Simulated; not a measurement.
# Lattice dynamics of LiCl (Fm-3m), part 2 of 2

How does LiCl (Fm-3m) vibrate, and is this structure a minimum?

DFT PBE, scalar-relativistic, plane waves, PAW.

So far. Step 3 (Relaxing to small forces for the phonons): The forces vanish by symmetry and the pressure is 0.003 GPa, within the tolerances set. The cell now holds 17.08 Å³/atom. The relaxed cell has a = 5.150 Å (conventional setting).

The database entry behind the starting cell differs from later determinations by our own check (0.1 to 0.3 % short, probably kX units), so it need not match the best structure at ambient conditions.

### 4. Zone-centre response

The zone centre is the only wavevector solved here; it holds the modes that light can see, as far as symmetry allows. The response to a homogeneous field gives the Born charges and the dielectric tensor.

input.yaml

```yaml
crystal:
  lattice:
    - [0.0, 2.5751358477, 2.5751358477]
    - [2.5751358477, 0.0, 2.5751358477]
    - [2.5751358477, 2.5751358477, 0.0]
  atoms:
    - { symbol: Li, position: [0.0, 0.0, 0.0] }
    - { symbol: Cl, position: [0.5, 0.5, 0.5] }
kpoints:
  mp_grid: { grid: [8, 8, 8] }
hamiltonian:
  xc: pbe
scf:
  occupations: { method: fixed }
output:
  eigenvalues: true
phonons:
  method: dfpt
  dielectric: true
  rigid_motions: translations
```

On the command line:

```sh
$ dft run input.yaml --threads 4 --pin off --max-ram 7168MiB --backend cpu --events-out ev --progress --plain --runs-dir out
```

Numbers of over 12 decimals in the logs are rounded to 6 here.

Output:

```text
[...]
Crystal: 2 atoms, lattice volume = 34.153 Å³
Basis set: ecut = 420 eV, 645 PW (Γ), exchange–correlation on 50×50×50 points (8 copies of the dense FFT grid, shifted against one another)
Bands: 9, of which v1, the nominal top of the filled ones, is band 5 counted from 1 (4 counted from 0)
Symmetry: 48 space group operations
k-points: 59 of 512 (irreducible under 8 space group operations, time reversal used)
[...]
SCF iter   1: F=—  HF=-1287.833988 eV  |F-HF|=—  |Δ(HF+E_count)|=         —  Δρ=2.05e-4  dr2=1.23e-5  ethr=1.77e-3  ⟨swp⟩=5.3  Hψ=3332  notcnv=0  defer=86
[...]
SCF iter   8: F=-1287.833896 eV  HF=-1287.833896 eV  |F-HF|=1.00e-11  |Δ(HF+E_count)|=  1.13e-10  Δρ=1.67e-7  dr2=1.46e-11  ethr=1.00e-12  ⟨swp⟩=7.7  Hψ=2903  notcnv=0
SCF 1 converged in 8 iterations: F = -1287.833896 eV  dr2 = 1.46e-11
[...]
DFPT response loops at Γ: preconditioner auto → none (the input reference at scf.mixing.eps_inf says where Resta's filter doesn't serve); β = 0.50; Broyden in place of MSR1
SCF converged after 8 iterations
Free energy (F): -1287.833896 eV
[...]
Internal energy: -1287.833896 eV  (E = F + TS)
E sigma→0 (E₀):  -1287.833896 eV
Fermi energy:    1.601194 eV
[...]
--- Band table (eV; the first three rows and the last of 59) ---
[...]
--- Phonons (Γ-DFPT): 2 representative perturbations + reference, on 59 of 512 k-points (Σ response iterations 8) ---
  k mesh reduced under 8 symmetry operations, with k and −k counted as one. Each operation leaves every solved perturbation unchanged. A smaller set is not considered because the run solves the response to a homogeneous field
  ASR residual: 1.284e-4 → 0.000e0 eV/Å²; symmetrization residual: 4.654e-7 eV/Å²
  ASR residual per site (eV/Å²): 1.17e-4 1.28e-4
  Γ frequencies (cm⁻¹): 0.00 0.00 0.00 166.97 166.97 166.97
  ε∞ (high-frequency dielectric tensor):
        2.944297     0.000000     0.000000
       -0.000000     2.944297    -0.000000
        0.000000     0.000000     2.944297
  ε⁰ (static dielectric tensor: ions relaxed, cell fixed):
       15.499346     0.000000    -0.000000
        0.000000    15.499346     0.000000
       -0.000000     0.000000    15.499346
  ε⁰ − ε∞ (ionic part):
       12.555049     0.000000    -0.000000
        0.000000    12.555049     0.000000
       -0.000000     0.000000    12.555049
  softest optical mode at Γ: 166.97 cm⁻¹; the repairs (sum rule, projections) moved no ω² at Γ by more than (2.17 cm⁻¹)²
  Born effective charges Z* (e; rows j = field, columns β = displacement):
    site 0:
         1.18745    0.00000   -0.00000
        -0.00000    1.18745    0.00000
         0.00000    0.00000    1.18745
    site 1:
        -1.18745   -0.00000    0.00000
         0.00000   -1.18745   -0.00000
         0.00000   -0.00000   -1.18745
  Z* charge neutrality: 1.393e-5 e pre-enforcement
  k-mesh period / interband length: 29.1 Å / 1.26 Å = 23.12 at k = (0.0000, 0.0000, -0.5000), direct gap 6.982 eV — 14 or more, which is no proof of convergence
  optical modes at Γ without the LO–TO term, one row a degenerate level:
      ω (cm⁻¹)  modes    IR ((D/Å)²/amu)
        166.97      3            16.8153
  optical modes at Γ + LO–TO along q̂ = [1.0000, 0.0000, 0.0000]:
      ω (cm⁻¹)  modes    IR ((D/Å)²/amu)
        166.97      2            11.2102
        383.10      1             5.6051
  optical modes at Γ + LO–TO along q̂ = [0.0000, 1.0000, 0.0000]:
      ω (cm⁻¹)  modes    IR ((D/Å)²/amu)
        166.97      2            11.2102
        383.10      1             5.6051
  optical modes at Γ + LO–TO along q̂ = [0.0000, 0.0000, 1.0000]:
      ω (cm⁻¹)  modes    IR ((D/Å)²/amu)
        166.97      2            11.2102
        383.10      1             5.6051
```

Run time: 2.4 s. Hardware: 4 threads of Arm Neoverse V1, shared host; peak memory 0.35 GiB.

Reading the cycles: dr2 is the Hartree energy of the density residual (eV), the measure of convergence; HF is the Harris–Foulkes estimate of the energy, which meets the free energy F at convergence.

Numbers from this step:

```
sum-rule residual before enforcement                    : 1.28e-4 eV/Å²
miss of the charge sum rule                             : 1.39e-5 e
point group                                             : m-3m
highest optical mode at the zone centre (no LO-TO term) : 167.0 cm⁻¹
lowest optical zone-centre mode                         : 167.0 cm⁻¹
mean high-frequency dielectric constant                 : 2.944
largest Born charge (third of the trace)                : 1.188 e
mean static dielectric constant                         : 15.50
top of the zone-centre spectrum with the field          : 383.1 cm⁻¹
```

Without the LO-TO term. Patterns of degenerate modes are one choice out of their space. The modes at Γ (shares of kinetic energy by element, %):

| mode | frequency (cm⁻¹) | symmetry | Li % | Cl % |
| --- | --- | --- | --- | --- |
| 1 | 0.0 | acoustic | 16 | 84 |
| 2 | 0.0 | acoustic | 16 | 84 |
| 3 | 0.0 | acoustic | 16 | 84 |
| 4 | 167.0 | T1u | 84 | 16 |
| 5 | 167.0 | T1u | 84 | 16 |
| 6 | 167.0 | T1u | 84 | 16 |

Displacements in mode 6 (167.0 cm⁻¹), the largest set to 1:
```
Li1  0.00 -0.02  1.00
Cl2  0.00  0.00 -0.20
```

Optical modes at the zone centre, without and with the macroscopic field of the longitudinal modes; each column is sorted by frequency, so a row need not hold one and the same mode. Modes with and without the field, by row:

| rank among optical modes | no field (cm⁻¹) | q along (1, 0, 0) (cm⁻¹) |
| --- | --- | --- |
| 1 | 167 | 167 |
| 2 | 167 | 167 |
| 3 | 167 | 383.1 |

Born charge (rows field, columns displacement) (e), principal values of the symmetric part by kind of site:

| atom | atoms with these values | low | middle | high | mean |
| --- | --- | --- | --- | --- | --- |
| Li1 | 1 | 1.19 | 1.19 | 1.19 | 1.19 |
| Cl2 | 1 | -1.19 | -1.19 | -1.19 | -1.19 |

In full for Li1:

```
1.19 0.00 0.00
0.00 1.19 0.00
0.00 0.00 1.19
```

High-frequency dielectric tensor:

```
2.94 0.00 0.00
0.00 2.94 0.00
0.00 0.00 2.94
```

Static dielectric tensor (ions relaxed, fixed cell):

```
15.50  0.00  0.00
 0.00 15.50  0.00
 0.00  0.00 15.50
```

Transverse modes. Infrared lines, with heights relative to the strongest:

| position (cm⁻¹) | label | relative intensity |
| --- | --- | --- |
| 167 | T1u | 100 |

Before it was imposed, the acoustic sum rule was missed by 1.3e-4 eV/Å² and the charge sum rule by 1.4e-5 e. Small misses are needed for a sound result but don't prove that mesh and cutoff are converged. The lowest optical mode is real, 167 cm⁻¹.

### 5. Summary of results

```json
{"space group after relaxation (within 0.01 Å)": "Fm-3m", "volume per atom": "17.1 Å³", "gap on the k-mesh": "6.26 eV", "highest optical mode at the zone centre (no LO-TO term)": "167 cm⁻¹", "top of the zone-centre spectrum with the field": "383 cm⁻¹", "lowest optical zone-centre mode": "167 cm⁻¹", "mean high-frequency dielectric constant": "2.94", "mean static dielectric constant": "15.5", "largest Born charge (third of the trace)": "1.19 e", "imaginary modes at Γ (the only wavevector solved)": "none"}
```

**Reading.** The structure is stable against zone-centre distortions, since no mode there is imaginary; other wavevectors were not solved, so zone-boundary instabilities are untested. Without the field, the optical modes at Γ form one degenerate level at 167 cm⁻¹. No dispersion was computed. The highest mode in this list at Γ, 167.0 cm⁻¹, is mostly motion of Li (84 % of the kinetic energy). With the macroscopic field of the longitudinal modes the top of the zone-centre spectrum lies at 383 cm⁻¹, against 167 cm⁻¹ without it. Lattice motion raises the mean dielectric constant from 2.944 to 15.50. The strongest infrared line is at 167 cm⁻¹. These are harmonic frequencies at zero temperature: anharmonic shifts, linewidths and thermal expansion are left out.

[Logs are printed without paths, hosts, clocks, repeated set-up lines and the standing remarks that a program may print on its own settings, such as how far it seeks lower states.]

[Hosts, paths, dates, database ids (printed as entryN), source tags and the programs' standing remarks are cut or masked in the printed files.]
